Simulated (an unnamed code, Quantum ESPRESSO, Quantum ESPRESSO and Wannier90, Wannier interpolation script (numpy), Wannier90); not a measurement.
# InSb: spin Hall conductivity from Wannier functions

Wanted: a Wannier model of InSb with spin–orbit coupling and its spin Hall conductivity.

Method: PBE, plane waves, spinors with spin–orbit coupling; Wannier interpolation, in Quantum ESPRESSO and Wannier90.

### 1. Starting point

It takes space group F-43m (No. 216, cubic). The conventional cell has a = 6.478 Å, b = 6.478 Å, c = 6.478 Å, α = 90.00°, β = 90.00°, γ = 90.00°. In has 4 Sb at 2.81 Å nearest. Nearest to Sb lie 4 In at 2.81 Å. Farther neighbours are not listed.

The cell is taken from the Crystallography Open Database. 

### 2. Self-consistent run

Without spin–orbit coupling the spin Hall conductivity of a non-magnetic crystal vanishes, so the run uses two-component states. It also sets the energy scale for the windows of the Wannier step.

scf.in

```
&control
  calculation = 'scf', prefix = 'w', outdir = './tmp', pseudo_dir = './pseudo'
/
&system
  ibrav = 0, nat = 2, ntyp = 2
  ecutwfc = 68
  occupations = 'smearing', smearing = 'fd', degauss = 0.003675
  nbnd = 39
  noncolin = .true., lspinorb = .true.
/
&electrons
  conv_thr = 1e-09, mixing_beta = 0.4, mixing_mode = 'plain', electron_maxstep = 100
/
CELL_PARAMETERS angstrom
 0.00000000 3.23910000 3.23910000
 3.23910000 0.00000000 3.23910000
 3.23910000 3.23910000 0.00000000
ATOMIC_SPECIES
 In 1.0 In.upf
 Sb 1.0 Sb.upf
ATOMIC_POSITIONS crystal
 In 0.00000000 0.00000000 0.00000000
 Sb 0.25000000 0.25000000 0.25000000
K_POINTS automatic
 6 6 6 0 0 0
```

On the command line:

```sh
$ OMP_NUM_THREADS=1 mpirun -n 2 pw.x -nk 2 -in scf.in > scf.out
```

Output:

```text
[excerpt: banner, timings and solver notes left out]
Program PWSCF v.7.5 starts
     bravais-lattice index     =            0
     lattice parameter (alat)  =       8.6564  a.u.
     unit-cell volume          =     458.6693 (a.u.)^3
     number of atoms/cell      =            2
     number of atomic types    =            2
     number of electrons       =        28.00
     number of Kohn-Sham states=           39
     kinetic-energy cutoff     =      68.0000  Ry
     charge density cutoff     =     272.0000  Ry
     scf convergence threshold =      1.0E-09
     mixing beta               =       0.4000
     number of iterations used =            8  plain     mixing
     Exchange-correlation= PBE
                           (   1   4   3   4   0   0   0)
     Non magnetic calculation with spin-orbit
     celldm(1)=   8.656418  celldm(2)=   0.000000  celldm(3)=   0.000000
     celldm(4)=   0.000000  celldm(5)=   0.000000  celldm(6)=   0.000000
     crystal axes: (cart. coord. in units of alat)
               a(1) = (   0.000000   0.707107   0.707107 )
               a(2) = (   0.707107   0.000000   0.707107 )
               a(3) = (   0.707107   0.707107   0.000000 )
     reciprocal axes: (cart. coord. in units 2 pi/alat)
               b(1) = ( -0.707107  0.707107  0.707107 )
               b(2) = (  0.707107 -0.707107  0.707107 )
               b(3) = (  0.707107  0.707107 -0.707107 )
     PseudoPot. # 1 for In read from file:
     ./pseudo/In.upf
     Pseudo is Norm-conserving + core correction, Zval = 13.0
     Generated using ONCVPSP code by D. R. Hamann
     PseudoPot. # 2 for Sb read from file:
     ./pseudo/Sb.upf
     Pseudo is Norm-conserving + core correction, Zval = 15.0
     Generated using ONCVPSP code by D. R. Hamann
     atomic species   valence    mass     pseudopotential
     In               13.00     1.00000     In( 1.00)
     Sb               15.00     1.00000     Sb( 1.00)
     24 Sym. Ops. (no inversion) found
   Cartesian axes
     site n.     atom                  positions (alat units)
         1        In     tau(   1) = (   0.0000000   0.0000000   0.0000000  )
         2        Sb     tau(   2) = (   0.3535534   0.3535534   0.3535534  )
     number of k points=    16  Fermi-Dirac smearing, width (Ry)=  0.0037
                       cart. coord. in units 2pi/alat
        k(    1) = (   0.0000000   0.0000000   0.0000000), wk =   0.0046296
        k(    2) = (   0.1178511   0.1178511  -0.1178511), wk =   0.0370370
[... cut ...]
   -20.3728 -20.3728  -7.4269  -7.4269  -7.3861  -7.3861  -6.6080  -6.6080
    -6.5316  -6.5316  -6.5218  -6.5218  -1.0288  -1.0288   1.7986   1.7986
     5.3485   5.3485   5.5243   5.5243   9.0503   9.0503   9.0646   9.0646
    15.7682  15.7682  15.8962  15.8962  16.6388  16.6389  18.3125
          k =-0.2357-0.4714 0.7071 (  4351 PWs)   bands (ev):
   -21.6168 -21.6166 -21.6164 -21.6161 -20.3832 -20.3832 -20.3739 -20.3737
   -20.3730 -20.3728  -7.4328  -7.4128  -7.3925  -7.3850  -6.6238  -6.5755
    -6.5475  -6.5401  -6.5230  -6.5204  -1.5832  -1.5829   2.5880   2.6751
     4.9769   5.1347   5.9518   6.0391  10.2176  10.4999  10.6935  10.8400
    11.8915  11.9713  13.9808  14.0533  15.3478  15.3727  16.5849
          k =-0.1179-0.3536 0.5893 (  4332 PWs)   bands (ev):
   -21.6164 -21.6162 -21.6162 -21.6156 -20.3829 -20.3828 -20.3736 -20.3733
   -20.3727 -20.3725  -7.4394  -7.4128  -7.3903  -7.3805  -6.6334  -6.5624
    -6.5559  -6.5406  -6.5210  -6.5173  -1.1945  -1.1876   2.0126   2.1200
     4.6278   4.7866   5.6424   5.7080  10.3753  10.5563  11.2748  11.3530
    12.5697  12.7807  13.5402  13.7293  14.7562  14.8954  17.4191
          k =-0.7071 0.2357 0.0000 (  4316 PWs)   bands (ev):
   -21.6160 -21.6159 -21.6159 -21.6154 -20.3827 -20.3827 -20.3732 -20.3727
   -20.3725 -20.3723  -7.4411  -7.4146  -7.3878  -7.3800  -6.6350  -6.5738
    -6.5406  -6.5375  -6.5241  -6.5166  -1.0065  -0.9960   1.8309   1.9303
     4.8089   5.0664   5.0715   5.1440  10.2666  10.4272  10.4960  10.5111
    13.3613  13.4858  13.5971  13.7366  16.5367  16.9242  17.5841
     the Fermi energy is     7.9521 ev
!    total energy              =    -314.70145813 Ry
     estimated scf accuracy    <          2.7E-10 Ry
     smearing contrib. (-TS)   =      -0.00005199 Ry
     internal energy E=F+TS    =    -314.70140615 Ry
     The total energy is F=E-TS. E is the sum of the following terms:
     one-electron contribution =    -144.55011179 Ry
     hartree contribution      =      88.48074816 Ry
     xc contribution           =     -85.52417053 Ry
     ewald contribution        =    -173.10787199 Ry
     convergence has been achieved in   9 iterations
     XML data file, charge density, pseudopotentials, collected wavefunctions
     Called by init_run:
     Called by electrons:
     Called by c_bands:
     Called by *egterg:
     Called by h_psi:
                                        0.00s GPU  (     418 calls)
     General routines
     Parallel routines
=------------------------------------------------------------------------------=
   JOB DONE.
=------------------------------------------------------------------------------=
=------------------------------------------------------------------------------=
   JOB DONE.
=------------------------------------------------------------------------------=
```

The job ended after 43 s (2 MPI ranks of Arm Neoverse V2, shared host).

This step gave:

| Item | Value |
| --- | --- |
| Fermi energy | 7.952 eV |

The run, held to time reversal, converged; its Fermi energy lies at 7.95 eV on this program's zero.

### 3. States along a path

A path that lies mostly off the mesh serves as the test of the interpolation.

bands.in

```
&control
  calculation = 'bands', prefix = 'w', outdir = './tmp', pseudo_dir = './pseudo', verbosity = 'low'
/
&system
  ibrav = 0, nat = 2, ntyp = 2
  ecutwfc = 68
  occupations = 'smearing', smearing = 'fd', degauss = 0.003675
  nbnd = 39
  noncolin = .true., lspinorb = .true.
/
&electrons
  conv_thr = 1e-09, mixing_beta = 0.4, mixing_mode = 'plain', electron_maxstep = 100, diago_full_acc = .true.
/
CELL_PARAMETERS angstrom
 0.00000000 3.23910000 3.23910000
 3.23910000 0.00000000 3.23910000
 3.23910000 3.23910000 0.00000000
ATOMIC_SPECIES
 In 1.0 In.upf
 Sb 1.0 Sb.upf
ATOMIC_POSITIONS crystal
 In 0.00000000 0.00000000 0.00000000
 Sb 0.25000000 0.25000000 0.25000000
K_POINTS crystal_b
6
 0.00000000 0.00000000 0.00000000 10
 -0.50000000 -0.50000000 0.00000000 10
 -0.37500000 -0.37500000 0.25000000 10
 -0.37500000 0.00000000 0.37500000 10
 0.00000000 0.00000000 0.00000000 10
 -0.00000000 -0.00000000 0.50000000 10
```

On the command line:

```sh
$ OMP_NUM_THREADS=1 mpirun -n 2 pw.x -nk 2 -in bands.in > bands.out
```

Output:

```text
[excerpt: banner, timings and solver notes left out]
[banner, memory and clock lines left out]
     bravais-lattice index     =            0
     lattice parameter (alat)  =       8.6564  a.u.
     unit-cell volume          =     458.6693 (a.u.)^3
     number of atoms/cell      =            2
     number of atomic types    =            2
     number of electrons       =        28.00
     number of Kohn-Sham states=           39
     kinetic-energy cutoff     =      68.0000  Ry
     charge density cutoff     =     272.0000  Ry
     Exchange-correlation= PBE
[...]
11.6300  11.6312  13.8678  13.8678  15.6402  15.6402  16.6542
          k = 0.3536 0.3536-0.3536 (  4338 PWs)   bands (ev):
   -21.6167 -21.6167 -21.6163 -21.6163 -20.3833 -20.3833 -20.3743 -20.3743
   -20.3725 -20.3725  -7.4115  -7.4115  -7.4013  -7.4013  -6.5923  -6.5923
    -6.5563  -6.5563  -6.5173  -6.5173  -1.6360  -1.6360   2.0906   2.0906
     6.4599   6.4599   6.9276   6.9276   8.2536   8.2536  11.4356  11.4356
    11.6239  11.6239  13.8542  13.8542  15.9956  15.9956  16.9455
     XML data file, pseudopotentials, collected wavefunctions
                                        0.00s GPU  (    2281 calls)
                                        0.00s GPU  (    2281 calls)
```

The job ended after 2.4 min (2 MPI ranks; 4.9 min of CPU time).

### 4. States on the Wannier mesh

This interface needs every point of a uniform mesh, without symmetry, and many empty states for the outer window.

nscf.in

```
&control
  calculation = 'nscf', prefix = 'w', outdir = './tmp', pseudo_dir = './pseudo', verbosity = 'low'
/
&system
  ibrav = 0, nat = 2, ntyp = 2
  ecutwfc = 68
  occupations = 'smearing', smearing = 'fd', degauss = 0.003675
  nbnd = 46
  noncolin = .true., lspinorb = .true.
  nosym = .true., noinv = .true.
/
&electrons
  conv_thr = 1e-09, mixing_beta = 0.4, mixing_mode = 'plain', electron_maxstep = 100, diago_full_acc = .true.
/
CELL_PARAMETERS angstrom
 0.00000000 3.23910000 3.23910000
 3.23910000 0.00000000 3.23910000
 3.23910000 3.23910000 0.00000000
ATOMIC_SPECIES
 In 1.0 In.upf
 Sb 1.0 Sb.upf
ATOMIC_POSITIONS crystal
 In 0.00000000 0.00000000 0.00000000
 Sb 0.25000000 0.25000000 0.25000000
K_POINTS crystal
64
 0.0000000000 0.0000000000 0.0000000000 0.01562500
 0.0000000000 0.0000000000 0.2500000000 0.01562500
 0.0000000000 0.0000000000 0.5000000000 0.01562500
 ... (the rest of the uniform mesh)
```

On the command line:

```sh
$ OMP_NUM_THREADS=1 mpirun -n 2 pw.x -nk 2 -in nscf.in > nscf.out
```

Output:

```text
[excerpt: banner, timings and solver notes left out]
[banner, memory and clock lines left out]
     bravais-lattice index     =            0
     lattice parameter (alat)  =       8.6564  a.u.
     unit-cell volume          =     458.6693 (a.u.)^3
     number of atoms/cell      =            2
     number of atomic types    =            2
     number of electrons       =        28.00
     number of Kohn-Sham states=           46
     kinetic-energy cutoff     =      68.0000  Ry
     charge density cutoff     =     272.0000  Ry
[...]
-20.3736 -20.3731  -7.4079  -7.4079  -7.4068  -7.3993  -6.5928  -6.5928
    -6.5462  -6.5462  -6.5306  -6.5221  -2.4629  -2.4629   4.0852   4.0852
     6.8637   6.8637   7.3370   7.3442   8.5811   8.5811  11.2806  11.2806
    11.5505  11.5554  12.4779  12.4779  14.6520  14.6520  15.0676  15.0676
    15.0992  15.1066  17.0487  17.0487  19.9266  19.9266
     the Fermi energy is     7.9514 ev
     (compare with:     7.9521 eV, computed in scf)
     XML data file, pseudopotentials, collected wavefunctions
                                        0.00s GPU  (    1842 calls)
                                        0.00s GPU  (    1842 calls)
```

It took 3.6 min on 2 MPI ranks.

### 5. Overlaps, projections and spin matrices

Overlaps between neighbouring points give spreads and the position operator; the spin matrices serve the spin current.

pw2wan.in

```
&inputpp
  outdir = './tmp', prefix = 'w', seedname = 'w'
  write_mmn = .true., write_amn = .true., write_spn = .true., spn_formatted = .true.
/
```

On the command line:

```sh
$ OMP_NUM_THREADS=1 mpirun -n 2 pw2wannier90.x -in pw2wan.in > pw2wannier90.out
```

Output:

```text
[excerpt: banner, timings and solver notes left out]
[banner, memory and clock lines left out]
     Reading nscf_save data
     ./tmp/w.save/
     IMPORTANT: XC functional enforced from input :
     Exchange-correlation= PBE
                           (   1   4   3   4   0   0   0)
     Any further DFT definition will be discarded
     Please, verify this is what you really want
     Reading collected, re-writing distributed wavefunctions
      Spin CASE ( non-collinear )
  Wannier mode is: standalone
  -----------------
  *** Reading nnkp
  -----------------
[...]
0.000000    0.000000    0.000000  1  1  1    1.000000
[... cut ...]
  *** Compute  A projections
  Number of local k points =       64
  AMN calculated
  ---------------
  *** Compute  M
  ---------------
  Number of local k points =       64
  MMN calculated
  ------------------
  *** Compute  Spin
  ------------------
  Number of local k points =       64
  SPIN calculated
  *** Orbital terms are not computed
  *** SHC terms are not computed
  ----------------
  *** Write bands
  ----------------
  *** Plot info is not printed
  *** Parity info is not printed
  ------------
  *** Stop pp
  ------------
     Internal routines:
     Internal routines:
```

Run time: 29 s. Hardware: 2 MPI ranks; 58 s of CPU time.

### 6. Subspace and localisation

Wannier90 first disentangles the subspace, then fixes the gauge.

w.win

```
num_wann = 16
num_bands = 26
exclude_bands = 1-20
dis_win_max = 16.59
dis_froz_max = 10.72
dis_num_iter = 200
dis_conv_tol = 1e-7
dis_mix_ratio = 0.8
num_iter = 200
conv_tol = 1e-6
conv_window = 4
num_print_cycles = 50
guiding_centres = true
spinors = true
spn_formatted = true
write_u_matrices = true
begin projections
f=0.000000,0.000000,0.000000:s;p
f=0.250000,0.250000,0.250000:s;p
end projections
begin unit_cell_cart
ang
 0.00000000 3.23910000 3.23910000
 3.23910000 0.00000000 3.23910000
 3.23910000 3.23910000 0.00000000
end unit_cell_cart
begin atoms_frac
In 0.00000000 0.00000000 0.00000000
Sb 0.25000000 0.25000000 0.25000000
end atoms_frac
mp_grid = 4 4 4
begin kpoints
 0.0000000000 0.0000000000 0.0000000000
 0.0000000000 0.0000000000 0.2500000000
 0.0000000000 0.0000000000 0.5000000000
 ... (the rest of the uniform mesh)
end kpoints
```

On the command line:

```sh
$ OMP_NUM_THREADS=1 mpirun -n 2 wannier90.x w > wannier90.out
```

Output:

```text
[excerpt: banners, tables of k-points and intermediate centres left out]
                                    SYSTEM
                                    ------
                              Lattice Vectors (Ang)
                    a_1     0.000000   3.239100   3.239100
                    a_2     3.239100   0.000000   3.239100
                    a_3     3.239100   3.239100   0.000000
                   Unit Cell Volume:      67.96778  (Ang^3)
                        Reciprocal-Space Vectors (Ang^-1)
                    b_1    -0.969897   0.969897   0.969897
                    b_2     0.969897  -0.969897   0.969897
                    b_3     0.969897   0.969897  -0.969897
 *----------------------------------------------------------------------------*
 |   Site       Fractional Coordinate          Cartesian Coordinate (Ang)     |
 +----------------------------------------------------------------------------+
 | in   1   0.00000   0.00000   0.00000   |    0.00000   0.00000   0.00000    |
 | sb   1   0.25000   0.25000   0.25000   |    1.61955   1.61955   1.61955    |
 *----------------------------------------------------------------------------*
                                ------------
                                K-POINT GRID
                                ------------
             Grid size =  4 x  4 x  4      Total points =   64
 *---------------------------------- MAIN ------------------------------------*
 |  Number of Wannier Functions               :                16             |
 |  Number of Objective Wannier Functions     :                16             |
 |  Number of input Bloch states              :                26             |
[... cut ...]
 |  Iter     Omega_I(i-1)      Omega_I(i)      Delta (frac.)    Time   |<-- DIS
 +---------------------------------------------------------------------+<-- DIS
[... further iterations ...]
             <<<      Delta < 1.000E-07  over  3 iterations     >>>
             <<< Disentanglement convergence criteria satisfied >>>
        Final Omega_I    33.54141405 (Ang^2)
 +----------------------------------------------------------------------------+
 Writing checkpoint file w.chk... done
 *------------------------------- WANNIERISE ---------------------------------*
[... further iterations ...]
 +--------------------------------------------------------------------+<-- CONV
 Initial State
      0     0.520E+02     0.0000000000       52.0284626346  <-- CONV
      1    -0.678E+00     0.9180571081       51.3506570130  <-- CONV
             <<<     Delta < 1.000E-06  over  4 iterations     >>>
             <<< Wannierisation convergence criteria satisfied >>>
 Final State
  WF centre and spread    1  (  0.000000,  0.000000,  0.000000 )     2.14643056
  WF centre and spread    2  (  0.000000,  0.000000, -0.000000 )     2.14643055
  WF centre and spread    3  ( -0.000000, -0.000000, -0.000000 )     4.10476139
  WF centre and spread    4  (  0.000000, -0.000000,  0.000000 )     4.10476139
  WF centre and spread    5  ( -0.000000, -0.000000,  0.000000 )     4.10554424
  WF centre and spread    6  ( -0.000000,  0.000000,  0.000000 )     4.10554424
  WF centre and spread    7  (  0.000000, -0.000000, -0.000000 )     4.10554424
  WF centre and spread    8  ( -0.000000, -0.000000,  0.000000 )     4.10554424
  WF centre and spread    9  (  1.619550,  1.619550,  1.619550 )     1.72001858
  WF centre and spread   10  (  1.619550,  1.619550,  1.619550 )     1.72001858
  WF centre and spread   11  (  1.619550,  1.619550,  1.619550 )     3.12116843
  WF centre and spread   12  (  1.619550,  1.619550,  1.619550 )     3.12116842
  WF centre and spread   13  (  1.619550,  1.619550,  1.619550 )     3.12004483
  WF centre and spread   14  (  1.619550,  1.619550,  1.619550 )     3.12004483
  WF centre and spread   15  (  1.619550,  1.619550,  1.619550 )     3.12004483
  WF centre and spread   16  (  1.619550,  1.619550,  1.619550 )     3.12004483
  Sum of centres and spreads ( 12.956400, 12.956400, 12.956400 )    51.08711417
         Spreads (Ang^2)       Omega I      =    33.541414047
        ================       Omega D      =     0.317224342
                               Omega OD     =    17.228475785
    Final Spread (Ang^2)       Omega Total  =    51.087114173
 Writing checkpoint file w.chk... done
 *---------------------------------------------------------------------------*
 |                               PLOTTING                                    |
 *---------------------------------------------------------------------------*
 All done: wannier90 exiting
```

This step gave:

```yaml
gauge_invariant_spread: 33.54 Å²
diagonal_spread: 0.3172 Å²
off_diagonal_spread: 17.23 Å²
total_spread: 51.09 Å²
```

(Continued in part 2 of 2.)

[Logs and program files are shortened in this print: banners, set-up blocks, solver, clock and traceback lines can be left out without a mark of their own.]

[Logs are printed without paths, hosts, clocks, repeated set-up lines and the standing remarks that a program may print on its own settings, such as how far it seeks lower states.]

[Hosts, paths, dates, database ids (printed as entryN), source tags and the programs' standing remarks are cut or masked in the printed files.]

[Where a cell is said to come from a database of computed structures, the database is the Materials Project.]

[Lattice constants of own cells that a recipe calls measured were typed without a cited source.]
